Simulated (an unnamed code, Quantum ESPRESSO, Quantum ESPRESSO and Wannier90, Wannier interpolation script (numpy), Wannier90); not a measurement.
# Ta: spin Hall conductivity from Wannier functions

Aim: the intrinsic spin Hall conductivity of Ta and its change with filling.

Main program and level: Quantum ESPRESSO and Wannier90; PBE, plane waves, spinors with spin–orbit coupling; Wannier interpolation.

## Step 1: The structure

The structure is cubic, space group Im-3m (No. 229). Conventional cell: a = 3.303 Å, b = 3.303 Å, c = 3.303 Å, α = 90.00°, β = 90.00°, γ = 90.00°. Nearest to Ta lie 8 Ta at 2.86 Å.

The cell is taken from the Crystallography Open Database. 

## Step 2: The state with spin–orbit coupling

Without spin–orbit coupling the spin Hall conductivity of a non-magnetic crystal vanishes, so the run uses two-component states. It also sets the energy scale for the windows of the Wannier step.

Contents of scf.in:

```
&control
  calculation = 'scf', prefix = 'w', outdir = './tmp', pseudo_dir = './pseudo'
/
&system
  ibrav = 0, nat = 1, ntyp = 1
  ecutwfc = 49
  occupations = 'smearing', smearing = 'gauss', degauss = 0.009996
  nbnd = 29
  noncolin = .true., lspinorb = .true.
/
&electrons
  conv_thr = 1e-09, mixing_beta = 0.1, mixing_mode = 'plain', electron_maxstep = 100
/
CELL_PARAMETERS angstrom
 -1.65128000 1.65128000 1.65128000
 1.65128000 -1.65128000 1.65128000
 1.65128000 1.65128000 -1.65128000
ATOMIC_SPECIES
 Ta 1.0 Ta.upf
ATOMIC_POSITIONS crystal
 Ta 0.00000000 0.00000000 0.00000000
K_POINTS automatic
 9 9 9 0 0 0
```

Command:

```sh
$ OMP_NUM_THREADS=1 mpirun -n 2 pw.x -nk 2 -in scf.in > scf.out
```

What it wrote:

```text
[excerpt: banner, timings and solver notes left out]
Program PWSCF v.7.5 starts
     bravais-lattice index     =            0
     lattice parameter (alat)  =       5.4048  a.u.
     unit-cell volume          =     121.5399 (a.u.)^3
     number of atoms/cell      =            1
     number of atomic types    =            1
     number of electrons       =        13.00
     number of Kohn-Sham states=           29
     kinetic-energy cutoff     =      49.0000  Ry
     charge density cutoff     =     196.0000  Ry
     scf convergence threshold =      1.0E-09
     mixing beta               =       0.1000
     number of iterations used =            8  plain     mixing
     Exchange-correlation= PBE
                           (   1   4   3   4   0   0   0)
     Non magnetic calculation with spin-orbit
     celldm(1)=   5.404807  celldm(2)=   0.000000  celldm(3)=   0.000000
     celldm(4)=   0.000000  celldm(5)=   0.000000  celldm(6)=   0.000000
     crystal axes: (cart. coord. in units of alat)
               a(1) = (  -0.577350   0.577350   0.577350 )
               a(2) = (   0.577350  -0.577350   0.577350 )
               a(3) = (   0.577350   0.577350  -0.577350 )
     reciprocal axes: (cart. coord. in units 2 pi/alat)
               b(1) = ( -0.000000  0.866025  0.866025 )
               b(2) = (  0.866025 -0.000000  0.866025 )
               b(3) = (  0.866025  0.866025  0.000000 )
     PseudoPot. # 1 for Ta read from file:
     ./pseudo/Ta.upf
     Pseudo is Norm-conserving + core correction, Zval = 13.0
     Generated using ONCVPSP code by D. R. Hamann
     atomic species   valence    mass     pseudopotential
     Ta               13.00     1.00000     Ta( 1.00)
     48 Sym. Ops., with inversion, found
   Cartesian axes
     site n.     atom                  positions (alat units)
         1        Ta     tau(   1) = (   0.0000000   0.0000000   0.0000000  )
     number of k points=    35  Gaussian smearing, width (Ry)=  0.0100
                       cart. coord. in units 2pi/alat
        k(    1) = (   0.0000000   0.0000000   0.0000000), wk =   0.0013717
        k(    2) = (   0.0962250   0.0962250   0.0000000), wk =   0.0164609
        k(    3) = (   0.1924501   0.1924501   0.0000000), wk =   0.0164609
        k(    4) = (   0.2886751   0.2886751   0.0000000), wk =   0.0164609
        k(    5) = (   0.3849002   0.3849002   0.0000000), wk =   0.0164609
        k(    6) = (   0.1924501   0.0962250   0.0962250), wk =   0.0329218
        k(    7) = (   0.2886751   0.1924501   0.0962250), wk =   0.0658436
        k(    8) = (   0.3849002   0.2886751   0.0962250), wk =   0.0658436
[... cut ...]
    24.3658  24.3658  28.0541  28.0541  28.8008  28.8008  31.4526  31.4526
    37.7009  37.7009  39.0568  39.0568  41.2994
          k =-0.0000-0.0000 0.5774 (   707 PWs)   bands (ev):
   -48.3146 -48.3146 -21.3953 -21.3953 -12.8979 -12.8979 -12.7521 -12.7521
    15.6684  15.6684  15.9617  15.9617  20.6686  20.6686  21.2948  21.2948
    23.2887  23.2887  23.5557  23.5557  33.1125  33.1125  34.5565  34.5565
    34.7728  34.7728  40.0213  40.0213  42.9838
          k = 0.0000-0.0962 0.6736 (   707 PWs)   bands (ev):
   -48.2937 -48.2937 -21.4447 -21.4447 -13.0052 -13.0052 -12.8167 -12.8167
    15.3430  15.3430  15.5615  15.5615  21.0975  21.0975  21.7621  21.7621
    25.0164  25.0164  25.7135  25.7135  29.9289  29.9289  31.4435  31.4435
    36.9211  36.9211  40.1352  40.1353  40.8943
          k =-0.7698-0.0962-0.0962 (   703 PWs)   bands (ev):
   -48.2838 -48.2838 -21.4667 -21.4667 -13.0255 -13.0255 -12.8731 -12.8731
    15.1503  15.1503  15.2071  15.2071  21.2312  21.2312  24.0059  24.0059
    24.1850  24.1850  27.7577  27.7577  28.9284  28.9284  29.0403  29.0403
    37.0717  37.0717  40.3555  40.3555  40.4379
          k = 0.0000 0.0000 0.7698 (   691 PWs)   bands (ev):
   -48.2743 -48.2743 -21.4866 -21.4866 -12.9951 -12.9951 -12.9723 -12.9723
    14.8060  14.8060  14.8641  14.8641  23.4825  23.4825  24.2303  24.2303
    25.1166  25.1166  26.0177  26.0177  28.2821  28.2821  29.3045  29.3045
    35.0942  35.0942  40.9406  40.9406  41.3578
     the Fermi energy is    18.4853 ev
!    total energy              =    -130.46635823 Ry
     estimated scf accuracy    <          5.8E-11 Ry
     smearing contrib. (-TS)   =      -0.00153944 Ry
     internal energy E=F+TS    =    -130.46481879 Ry
     The total energy is F=E-TS. E is the sum of the following terms:
     one-electron contribution =     -16.90336692 Ry
     hartree contribution      =      14.69186078 Ry
     xc contribution           =     -29.70548916 Ry
     ewald contribution        =     -98.54782349 Ry
     convergence has been achieved in  14 iterations
     XML data file, charge density, pseudopotentials, collected wavefunctions
     Called by init_run:
     Called by electrons:
     Called by c_bands:
     Called by *egterg:
     Called by h_psi:
                                        0.00s GPU  (     901 calls)
     General routines
     Parallel routines
=------------------------------------------------------------------------------=
   JOB DONE.
=------------------------------------------------------------------------------=
=------------------------------------------------------------------------------=
   JOB DONE.
=------------------------------------------------------------------------------=
```

Run time: 9.7 s. Hardware: 2 MPI ranks of Intel Xeon 6975P-C (Granite Rapids), shared host.

Read from the output:

| Quantity | Value |
| --- | --- |
| Fermi energy | 18.49 eV |

The run, held to time reversal, converged; its Fermi energy lies at 18.49 eV on this program's zero.

## Step 3: Reference path

A path that lies mostly off the mesh serves as the test of the interpolation.

Contents of bands.in:

```
&control
  calculation = 'bands', prefix = 'w', outdir = './tmp', pseudo_dir = './pseudo', verbosity = 'low'
/
&system
  ibrav = 0, nat = 1, ntyp = 1
  ecutwfc = 49
  occupations = 'smearing', smearing = 'gauss', degauss = 0.009996
  nbnd = 29
  noncolin = .true., lspinorb = .true.
/
&electrons
  conv_thr = 1e-09, mixing_beta = 0.1, mixing_mode = 'plain', electron_maxstep = 100, diago_full_acc = .true.
/
CELL_PARAMETERS angstrom
 -1.65128000 1.65128000 1.65128000
 1.65128000 -1.65128000 1.65128000
 1.65128000 1.65128000 -1.65128000
ATOMIC_SPECIES
 Ta 1.0 Ta.upf
ATOMIC_POSITIONS crystal
 Ta 0.00000000 0.00000000 0.00000000
K_POINTS crystal_b
6
 0.00000000 0.00000000 0.00000000 10
 0.50000000 -0.50000000 0.50000000 10
 0.00000000 0.00000000 0.50000000 10
 0.00000000 0.00000000 0.00000000 10
 0.25000000 0.25000000 0.25000000 10
 0.50000000 -0.50000000 0.50000000 10
```

Command:

```sh
$ OMP_NUM_THREADS=1 mpirun -n 2 pw.x -nk 2 -in bands.in > bands.out
```

What it wrote:

```text
[excerpt: banner, timings and solver notes left out]
[banner, memory and clock lines left out]
     bravais-lattice index     =            0
     lattice parameter (alat)  =       5.4048  a.u.
     unit-cell volume          =     121.5399 (a.u.)^3
     number of atoms/cell      =            1
     number of atomic types    =            1
     number of electrons       =        13.00
     number of Kohn-Sham states=           29
     kinetic-energy cutoff     =      49.0000  Ry
     charge density cutoff     =     196.0000  Ry
     Exchange-correlation= PBE
[...]
25.0649  25.0649  26.5336  26.5336  28.1019  28.1019  28.3488  28.3488
    34.8441  34.8441  41.2649  41.2649  41.2918
          k = 0.0000 0.8660 0.0000 (   682 PWs)   bands (ev):
   -48.2689 -48.2689 -21.4979 -21.4979 -13.0026 -13.0026 -13.0026 -13.0026
    14.6590  14.6590  14.6590  14.6590  25.1345  25.1345  25.1345  25.1345
    25.4511  25.4511  25.7536  25.7536  27.7544  27.7544  27.7544  27.7544
    34.1702  34.1702  41.5503  41.5503  41.5503
     XML data file, pseudopotentials, collected wavefunctions
                                        0.00s GPU  (    1020 calls)
                                        0.00s GPU  (    1020 calls)
```

Wall time 5.9 s (2 MPI ranks).

## Step 4: States on the Wannier mesh

This interface needs every point of a uniform mesh, without symmetry, and many empty states for the outer window.

Contents of nscf.in:

```
&control
  calculation = 'nscf', prefix = 'w', outdir = './tmp', pseudo_dir = './pseudo', verbosity = 'low'
/
&system
  ibrav = 0, nat = 1, ntyp = 1
  ecutwfc = 49
  occupations = 'smearing', smearing = 'gauss', degauss = 0.009996
  nbnd = 46
  noncolin = .true., lspinorb = .true.
  nosym = .true., noinv = .true.
/
&electrons
  conv_thr = 1e-09, mixing_beta = 0.1, mixing_mode = 'plain', electron_maxstep = 100, diago_full_acc = .true.
/
CELL_PARAMETERS angstrom
 -1.65128000 1.65128000 1.65128000
 1.65128000 -1.65128000 1.65128000
 1.65128000 1.65128000 -1.65128000
ATOMIC_SPECIES
 Ta 1.0 Ta.upf
ATOMIC_POSITIONS crystal
 Ta 0.00000000 0.00000000 0.00000000
K_POINTS crystal
216
 0.0000000000 0.0000000000 0.0000000000 0.00462963
 0.0000000000 0.0000000000 0.1666666667 0.00462963
 0.0000000000 0.0000000000 0.3333333333 0.00462963
 ... (the rest of the uniform mesh)
```

Command:

```sh
$ OMP_NUM_THREADS=1 mpirun -n 2 pw.x -nk 2 -in nscf.in > nscf.out
```

What it wrote:

```text
[excerpt: banner, timings and solver notes left out]
[banner, memory and clock lines left out]
     bravais-lattice index     =            0
     lattice parameter (alat)  =       5.4048  a.u.
     unit-cell volume          =     121.5399 (a.u.)^3
     number of atoms/cell      =            1
     number of atomic types    =            1
     number of electrons       =        13.00
     number of Kohn-Sham states=           46
     kinetic-energy cutoff     =      49.0000  Ry
     charge density cutoff     =     196.0000  Ry
[...]
Dense  grid:     5481 G-vectors     FFT dimensions: (  25,  25,  25)
     The potential is recalculated from file :
     ./tmp/w.save/charge-density
     Starting wfcs are   20 randomized atomic wfcs +   26 random wfcs
     Band Structure Calculation
     End of band structure calculation
     Number of k-points >= 100: set verbosity='high' to print the bands.
     the Fermi energy is    18.3998 ev
     (compare with:    18.4853 eV, computed in scf)
     XML data file, pseudopotentials, collected wavefunctions
                                        0.00s GPU  (    3934 calls)
                                        0.00s GPU  (    3934 calls)
```

Elapsed: 42 s, on 2 MPI ranks.

## Step 5: Overlaps, projections and spin matrices

Overlaps between neighbouring points give spreads and the position operator; the spin matrices serve the spin current.

Contents of pw2wan.in:

```
&inputpp
  outdir = './tmp', prefix = 'w', seedname = 'w'
  write_mmn = .true., write_amn = .true., write_spn = .true., spn_formatted = .true.
/
```

Command:

```sh
$ OMP_NUM_THREADS=1 mpirun -n 2 pw2wannier90.x -in pw2wan.in > pw2wannier90.out
```

What it wrote:

```text
[excerpt: banner, timings and solver notes left out]
[banner, memory and clock lines left out]
     Reading nscf_save data
     ./tmp/w.save/
     IMPORTANT: XC functional enforced from input :
     Exchange-correlation= PBE
                           (   1   4   3   4   0   0   0)
     Any further DFT definition will be discarded
     Please, verify this is what you really want
     Reading collected, re-writing distributed wavefunctions
      Spin CASE ( non-collinear )
  Wannier mode is: standalone
  -----------------
  *** Reading nnkp
  -----------------
[...]
0.000000    0.000000    0.000000  1  1  1    1.000000
[... cut ...]
  *** Compute  A projections
  Number of local k points =      216
  AMN calculated
  ---------------
  *** Compute  M
  ---------------
  Number of local k points =      216
  MMN calculated
  ------------------
  *** Compute  Spin
  ------------------
  Number of local k points =      216
  SPIN calculated
  *** Orbital terms are not computed
  *** SHC terms are not computed
  ----------------
  *** Write bands
  ----------------
  *** Plot info is not printed
  *** Parity info is not printed
  ------------
  *** Stop pp
  ------------
     Internal routines:
     Internal routines:
```

The job ended after 16 s (2 MPI ranks).

## Step 6: Wannier90

The subspace is chosen for smoothness across the zone with the frozen states kept; with no localisation steps the functions are the projections of the trial orbitals on that subspace.

Contents of w.win:

```
num_wann = 18
num_bands = 38
exclude_bands = 1-8
dis_win_max = 58.65
dis_froz_max = 21.49
dis_num_iter = 100
dis_conv_tol = 1e-7
dis_mix_ratio = 0.8
num_iter = 0
conv_tol = 1e-6
conv_window = 4
num_print_cycles = 50
guiding_centres = true
spinors = true
spn_formatted = true
write_u_matrices = true
begin projections
f=0.000000,0.000000,0.000000:s;p;d
end projections
begin unit_cell_cart
ang
 -1.65128000 1.65128000 1.65128000
 1.65128000 -1.65128000 1.65128000
 1.65128000 1.65128000 -1.65128000
end unit_cell_cart
begin atoms_frac
Ta 0.00000000 0.00000000 0.00000000
end atoms_frac
mp_grid = 6 6 6
begin kpoints
 0.0000000000 0.0000000000 0.0000000000
 0.0000000000 0.0000000000 0.1666666667
 0.0000000000 0.0000000000 0.3333333333
 ... (the rest of the uniform mesh)
end kpoints
```

Command:

```sh
$ OMP_NUM_THREADS=1 mpirun -n 2 wannier90.x w > wannier90.out
```

What it wrote:

```text
[excerpt: banners, tables of k-points and intermediate centres left out]
                                    SYSTEM
                                    ------
                              Lattice Vectors (Ang)
                    a_1    -1.651280   1.651280   1.651280
                    a_2     1.651280  -1.651280   1.651280
                    a_3     1.651280   1.651280  -1.651280
                   Unit Cell Volume:      18.01035  (Ang^3)
                        Reciprocal-Space Vectors (Ang^-1)
                    b_1     0.000000   1.902520   1.902520
                    b_2     1.902520   0.000000   1.902520
                    b_3     1.902520   1.902520  -0.000000
 *----------------------------------------------------------------------------*
 |   Site       Fractional Coordinate          Cartesian Coordinate (Ang)     |
 +----------------------------------------------------------------------------+
 | ta   1   0.00000   0.00000   0.00000   |    0.00000   0.00000   0.00000    |
 *----------------------------------------------------------------------------*
                                ------------
                                K-POINT GRID
                                ------------
             Grid size =  6 x  6 x  6      Total points =  216
 *---------------------------------- MAIN ------------------------------------*
 |  Number of Wannier Functions               :                18             |
 |  Number of Objective Wannier Functions     :                18             |
 |  Number of input Bloch states              :                38             |
 |  Output verbosity (1=low, 5=high)          :                 1             |
[... cut ...]
 |  Iter     Omega_I(i-1)      Omega_I(i)      Delta (frac.)    Time   |<-- DIS
 +---------------------------------------------------------------------+<-- DIS
[... further iterations ...]
             <<<      Delta < 1.000E-07  over  3 iterations     >>>
             <<< Disentanglement convergence criteria satisfied >>>
        Final Omega_I    17.95760643 (Ang^2)
 +----------------------------------------------------------------------------+
 Writing checkpoint file w.chk... done
 *------------------------------- WANNIERISE ---------------------------------*
[... further iterations ...]
 | Iter  Delta Spread     RMS Gradient      Spread (Ang^2)  |<-- CONV
 +--------------------------------------------------------------------+<-- CONV
 Initial State
      0     0.308E+02     0.0000000000       30.8293487359  <-- CONV
 Final State
  WF centre and spread    1  ( -0.000000, -0.000000,  0.000000 )     2.21023055
  WF centre and spread    2  ( -0.000000,  0.000000,  0.000000 )     2.21023055
  WF centre and spread    3  ( -0.000000, -0.000000,  0.000000 )     2.41456385
  WF centre and spread    4  ( -0.000000,  0.000000, -0.000000 )     2.41456385
  WF centre and spread    5  (  0.000000, -0.000000,  0.000000 )     2.41470159
  WF centre and spread    6  ( -0.000000,  0.000000,  0.000000 )     2.41470159
  WF centre and spread    7  (  0.000000,  0.000000,  0.000000 )     2.41470159
  WF centre and spread    8  ( -0.000000, -0.000000,  0.000000 )     2.41470159
  WF centre and spread    9  ( -0.000000, -0.000000,  0.000000 )     1.32461187
  WF centre and spread   10  ( -0.000000,  0.000000,  0.000000 )     1.32461187
  WF centre and spread   11  ( -0.000000, -0.000000,  0.000000 )     1.10374927
  WF centre and spread   12  ( -0.000000,  0.000000,  0.000000 )     1.10374927
  WF centre and spread   13  (  0.000000, -0.000000,  0.000000 )     1.10374927
  WF centre and spread   14  ( -0.000000,  0.000000,  0.000000 )     1.10374927
  WF centre and spread   15  (  0.000000, -0.000000,  0.000000 )     1.32461653
  WF centre and spread   16  (  0.000000, -0.000000,  0.000000 )     1.32461653
  WF centre and spread   17  (  0.000000, -0.000000,  0.000000 )     1.10374986
  WF centre and spread   18  (  0.000000,  0.000000,  0.000000 )     1.10374986
  Sum of centres and spreads ( -0.000000, -0.000000,  0.000000 )    30.82934874
         Spreads (Ang^2)       Omega I      =    17.957606433
        ================       Omega D      =     0.003704507
                               Omega OD     =    12.868037797
    Final Spread (Ang^2)       Omega Total  =    30.829348736
 Writing checkpoint file w.chk... done
 *---------------------------------------------------------------------------*
 |                               PLOTTING                                    |
 *---------------------------------------------------------------------------*
 All done: wannier90 exiting
```

This step gave:

* gauge-invariant spread: 17.96 Å²
* diagonal spread: 0.003705 Å²
* off-diagonal spread: 12.87 Å²
* total spread: 30.83 Å²

[end of part 1 of 3]

[Logs and program files are shortened in this print: banners, set-up blocks, solver, clock and traceback lines can be left out without a mark of their own.]

[Logs are printed without paths, hosts, clocks, repeated set-up lines and the standing remarks that a program may print on its own settings, such as how far it seeks lower states.]

[Hosts, paths, dates, database ids (printed as entryN), source tags and the programs' standing remarks are cut or masked in the printed files.]

[Where a cell is said to come from a database of computed structures, the database is the Materials Project.]

[Lattice constants of own cells that a recipe calls measured were typed without a cited source.]
